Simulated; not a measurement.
# V_C (site 1) (0) in a 108-atom cell of SiC (P6_3mc)

One charge state (0) of a vacancy in SiC (P6_3mc), run in a cell of 108 host atoms with 1 C taken out.

Program: an electronic-structure code. Level of theory: plane-wave PAW DFT, r2SCAN and HSE06; relaxation and single points of a defect supercell. Results are calculated unless marked as measured.

This is a report of a sequence of runs, with most program output left out.

In doubt: a hybrid run on one k-point (steps 3, 4), which bears on gaps, levels and energies.

## 1. The structure

The cell holds 107 atoms: 54 Si and 53 C. Cell: a = 9.236 Å, b = 9.236 Å, c = 15.108 Å, α = 90.0°, β = 90.0°, γ = 120.0°. It derives from SiC (space group P6_3mc). Nearest the centre at fractional (0.556, 0.444, 0.542): Si88 at 1.89 Å, Si100 at 1.89 Å, Si53 at 1.89 Å, Si51 at 1.89 Å, C47 at 3.08 Å, C94 at 3.08 Å, C106 at 3.08 Å, C11 at 3.08 Å.

Screening for the image-charge correction: ε∞ = (7.09, 7.09, 7.35), ε0 = (10.43, 10.43, 10.95), computed on the host (DFPT, PBEsol, on the r2SCAN cell), and a cell off the functional's own equilibrium shifts the ionic part.

The cell's shortest repeat is 9.2 Å.

## 2. Relaxing the atoms, r2SCAN

Each atom starts 0.05 Å or so off its site in a random direction: a symmetric start keeps its symmetry, and would miss off-centre moves and Jahn–Teller distortions. Forces are taken at one point at (¼, ¼, ¼).

q0.relax/input.yaml reads:

```yaml
crystal:
  lattice:
    - [3.07866498, 0.0, 0.0]
    - [-1.53933249, 2.66620208, 0.0]
    - [0.0, 0.0, 15.1078644]
  atoms:
    - { symbol: Si, position: [0.333333, 0.666667, 0.832985] }
    - { symbol: Si, position: [0.666667, 0.333333, 0.332985] }
    - { symbol: Si, position: [0.666667, 0.333333, 0.666501] }
    - { symbol: Si, position: [0.333333, 0.666667, 0.166501] }
    - { symbol: Si, position: [0.0, 0.0, 0.499722] }
    - { symbol: Si, position: [0.0, 0.0, 0.999722] }
    - { symbol: C, position: [0.0, 0.0, 0.874367] }
    - { symbol: C, position: [0.0, 0.0, 0.374367] }
    - { symbol: C, position: [0.333333, 0.666667, 0.707997] }
    - { symbol: C, position: [0.666667, 0.333333, 0.207997] }
    - { symbol: C, position: [0.666667, 0.333333, 0.541528] }
    - { symbol: C, position: [0.333333, 0.666667, 0.041528] }
  supercell: [3, 3, 1]
  defects: [{ vacancy: 58 }]
basis:
  ecutwfc: 500
  xc_grid: 2
hamiltonian:
  xc: r2scan
  pseudopotentials: { kind: paw, paw: { folder: soft_1 } }
kpoints:
  mp_grid: { grid: [1, 1, 1], shift: [0.25, 0.25, 0.25] }
scf:
  occupations: { method: fixed }
  max_iter: 80
output:
  forces: true
  charged_corrections:
    epsilon: [7.09, 7.09, 7.35]
    static_epsilon: [10.43, 10.43, 10.95]
    defect_position: [0.555556, 0.444444, 0.541529]
relax:
  f_tol: 0.02
  max_steps: 60
  random_displacement: { amplitude: 0.05, seed: 7303 }
checkpoint:
  write: "../q0.relax.run"
  compress: false
  write_wavefunctions: true
  write_every: 100000
```

On the command line:

```bash
dft run input.yaml --threads 8 --pin off --max-ram 18841MiB --backend cpu --events-out ev --progress --plain --runs-dir out
```

Elapsed: 98 s, on 8 threads of Arm Neoverse V2, shared host; peak memory 3 GiB.

Step by step:

```
step  energy less that of the first step (eV)  largest force component (eV/Å)
   1                                   0.0000                          2.2264
   2                                  -3.0159                          1.3661
   3                                  -4.1195                          0.4737
   4                                  -4.2255                          0.1566
   5                                  -4.0735                          0.9203
   6                                  -4.2402                          0.0379
   7                                  -4.2407                          0.0157
```

Relaxation step 5 was tried and not accepted.

The atoms that moved most (Å, from the sites as typed, ahead of the random displacement, the mean shift of all atoms taken out):

```
 atom      dx      dy      dz  length
 Si51  -0.195  -0.137  -0.077   0.250
 Si53   0.016   0.002   0.232   0.233
 Si88   0.019   0.179  -0.064   0.191
Si100   0.158  -0.046  -0.080   0.183
  C92  -0.103  -0.066  -0.100   0.158
  C56   0.061   0.044   0.117   0.139
  C47  -0.030   0.098  -0.005   0.102
  C70   0.063  -0.057  -0.008   0.085
```

The largest force component ends at 0.0157 eV/Å, within the tolerance of 0.02 eV/Å. The energy fell by 4.24 eV, counted from the randomly displaced start.

Neighbours of the ideal centre at the end:

```
 atom  distance (Å)
 Si53         1.810
 Si51         1.823
 Si88         1.845
Si100         1.884
  C92         2.924
  C56         2.953
  C47         2.974
  C70         3.003
```

## 3. Relaxation, HSE06

A change of functional changes the forces, most of all where a carrier localises, so the structure is relaxed again under HSE06.

q0.hrelax/input.yaml reads:

```yaml
crystal:
  checkpoint: "../q0.relax.run"
  host: checkpoint
basis:
  ecutwfc: 420
  xc_grid: 2
hamiltonian:
  xc: hse06
  pseudopotentials: { kind: paw, paw: { folder: soft_1 } }
kpoints:
  mp_grid: { grid: [1, 1, 1], shift: [0.25, 0.25, 0.25] }
scf:
  occupations: { method: fixed }
  max_iter: 80
output:
  forces: true
  charged_corrections:
    epsilon: [7.09, 7.09, 7.35]
    static_epsilon: [10.43, 10.43, 10.95]
    defect_position: [0.555556, 0.444444, 0.541529]
relax:
  f_tol: 0.03
  max_steps: 40
  escape_saddle: false
checkpoint:
  write: "../q0.hrelax.run"
  compress: false
  write_wavefunctions: true
  write_every: 100000
```

Wall time 6 min (8 threads); peak memory 3.4 GiB.

Step by step:

```
step  energy less that of the first step (eV)  largest force component (eV/Å)
   1                                   0.0000                          0.0724
   2                                  -0.0010                          0.0263
```

The largest force component ends at 0.0263 eV/Å, within the tolerance of 0.03 eV/Å. The energy fell by 0.00 eV.

The atoms nearest to the centre after the run:

```
 atom  distance (Å)
 Si53         1.810
 Si51         1.823
 Si88         1.846
Si100         1.882
  C92         2.919
  C56         2.947
  C47         2.970
  C70         3.000
```

## 4. Single point

This run also reports how far each state near the gap is spread.

q0.hybq/input.yaml reads:

```yaml
crystal:
  checkpoint: "../q0.hrelax.run"
  host: checkpoint
basis:
  ecutwfc: 420
  xc_grid: 2
hamiltonian:
  xc: hse06
  pseudopotentials: { kind: paw, paw: { folder: soft_1 } }
kpoints:
  mp_grid: { grid: [1, 1, 1], shift: [0.25, 0.25, 0.25] }
scf:
  occupations: { method: fixed }
  max_iter: 80
output:
  forces: true
  charged_corrections:
    epsilon: [7.09, 7.09, 7.35]
    static_epsilon: [10.43, 10.43, 10.95]
    defect_position: [0.555556, 0.444444, 0.541529]
  eigenvalues: true
  eigenstates: { localisation: true }
  populations: true
checkpoint:
  read: "../q0.hrelax.run"
  write: "../q0.hybq.run"
  compress: false
  write_wavefunctions: false
  write_every: 100000
```

It took 2.3 min on 8 threads; peak memory 3.8 GiB.

States next to the filling edge at the first k-point, on the run's own zero (eigenstates.tsv). The participation number counts the atoms that a state is spread over, of 107; bands count from 0.

```
spin  band  energy (eV)  occupation  participation  largest share on  share
both   208        8.113        2.00           70.1               C67   0.03
both   209        8.208        2.00           78.4                C7   0.02
both   210        8.296        2.00           71.0               C81   0.03
both   211        8.333        2.00           71.6               C78   0.03
both   212        8.473        2.00           77.5               C10   0.02
both   213        9.869        2.00           13.0             Si100   0.15
both   214       11.801        0.00           15.3              Si88   0.16
both   215       12.041        0.00           22.9              Si53   0.13
both   216       12.329        0.00           85.9              Si88   0.03
both   217       12.382        0.00           83.8              Si53   0.04
both   218       12.566        0.00           82.7              Si51   0.03
```

Under HSE06 at one point at (¼, ¼, ¼), the highest filled state is spread over 13 of 107 atoms, and the lowest empty one, 1.93 eV above it, is spread over 15 of 107 atoms.

Löwdin populations of the atoms near the centre, and their excess over far atoms of the same element, which can also hold differences between inequivalent host sites (the log counts sites from 0):

```
 atom  distance from the centre (Å)  electrons  excess
 Si53                          1.81      3.292   0.323
 Si51                          1.82      3.257   0.289
 Si88                          1.85      3.243   0.275
Si100                          1.88      3.296   0.327
  C92                          2.92      4.906  -0.046
  C56                          2.95      4.910  -0.042
  C47                          2.97      4.905  -0.047
  C70                          3.00      4.900  -0.052
```

## 5. Results

- charge: 0
- total moment: none, the run has no spin polarisation
- energy gained in the first finished relaxation of this state as set up: 4.24 eV, from the randomly displaced start
- largest displacement from the ideal sites (HSE06): 0.25 Å, counted against the far atoms
- atoms nearest to the centre (HSE06): Si 1.81, Si 1.82, Si 1.85, Si 1.88, C 2.92, C 2.95, C 2.97, C 3.00 Å
- highest filled state at the first k-point: spread over 13 of 107 atoms
- lowest empty state at the first k-point: 1.93 eV above it, spread over 15 of 107 atoms

At charge 0 the cell relaxes by 4.24 eV from its start (a figure that depends in part on that start) in its first finished relaxation; after the last one (HSE06) atoms stand up to 0.25 Å from the ideal sites; at the first k-point the highest filled state is spread over 13 of 107 atoms and the lowest empty one lies 1.93 eV above it. The energy fell by 4.241 eV from the randomly displaced start; against the sites as typed, Si51 ends farthest off, by 0.25 Å, once the mean shift is taken out. Under HSE06, first to last step the energy falls by 0.001 eV; the largest move, 0.006 Å, is that of C56. What this leaves open: one k-point off the zone centre stands for the whole zone.

[Logs are printed without paths, hosts, clocks, repeated set-up lines and the standing remarks that a program may print on its own settings, such as how far it seeks lower states.]

[Hosts, paths, dates, database ids (printed as entryN), source tags and the programs' standing remarks are cut or masked in the printed files.]

[A defect's name tells the site on which it was built; relaxed atoms can leave that site.]

[For some hosts the program warned that the k-mesh of the response run may be too coarse for force constants and the static dielectric constant; such warnings are not shown here.]
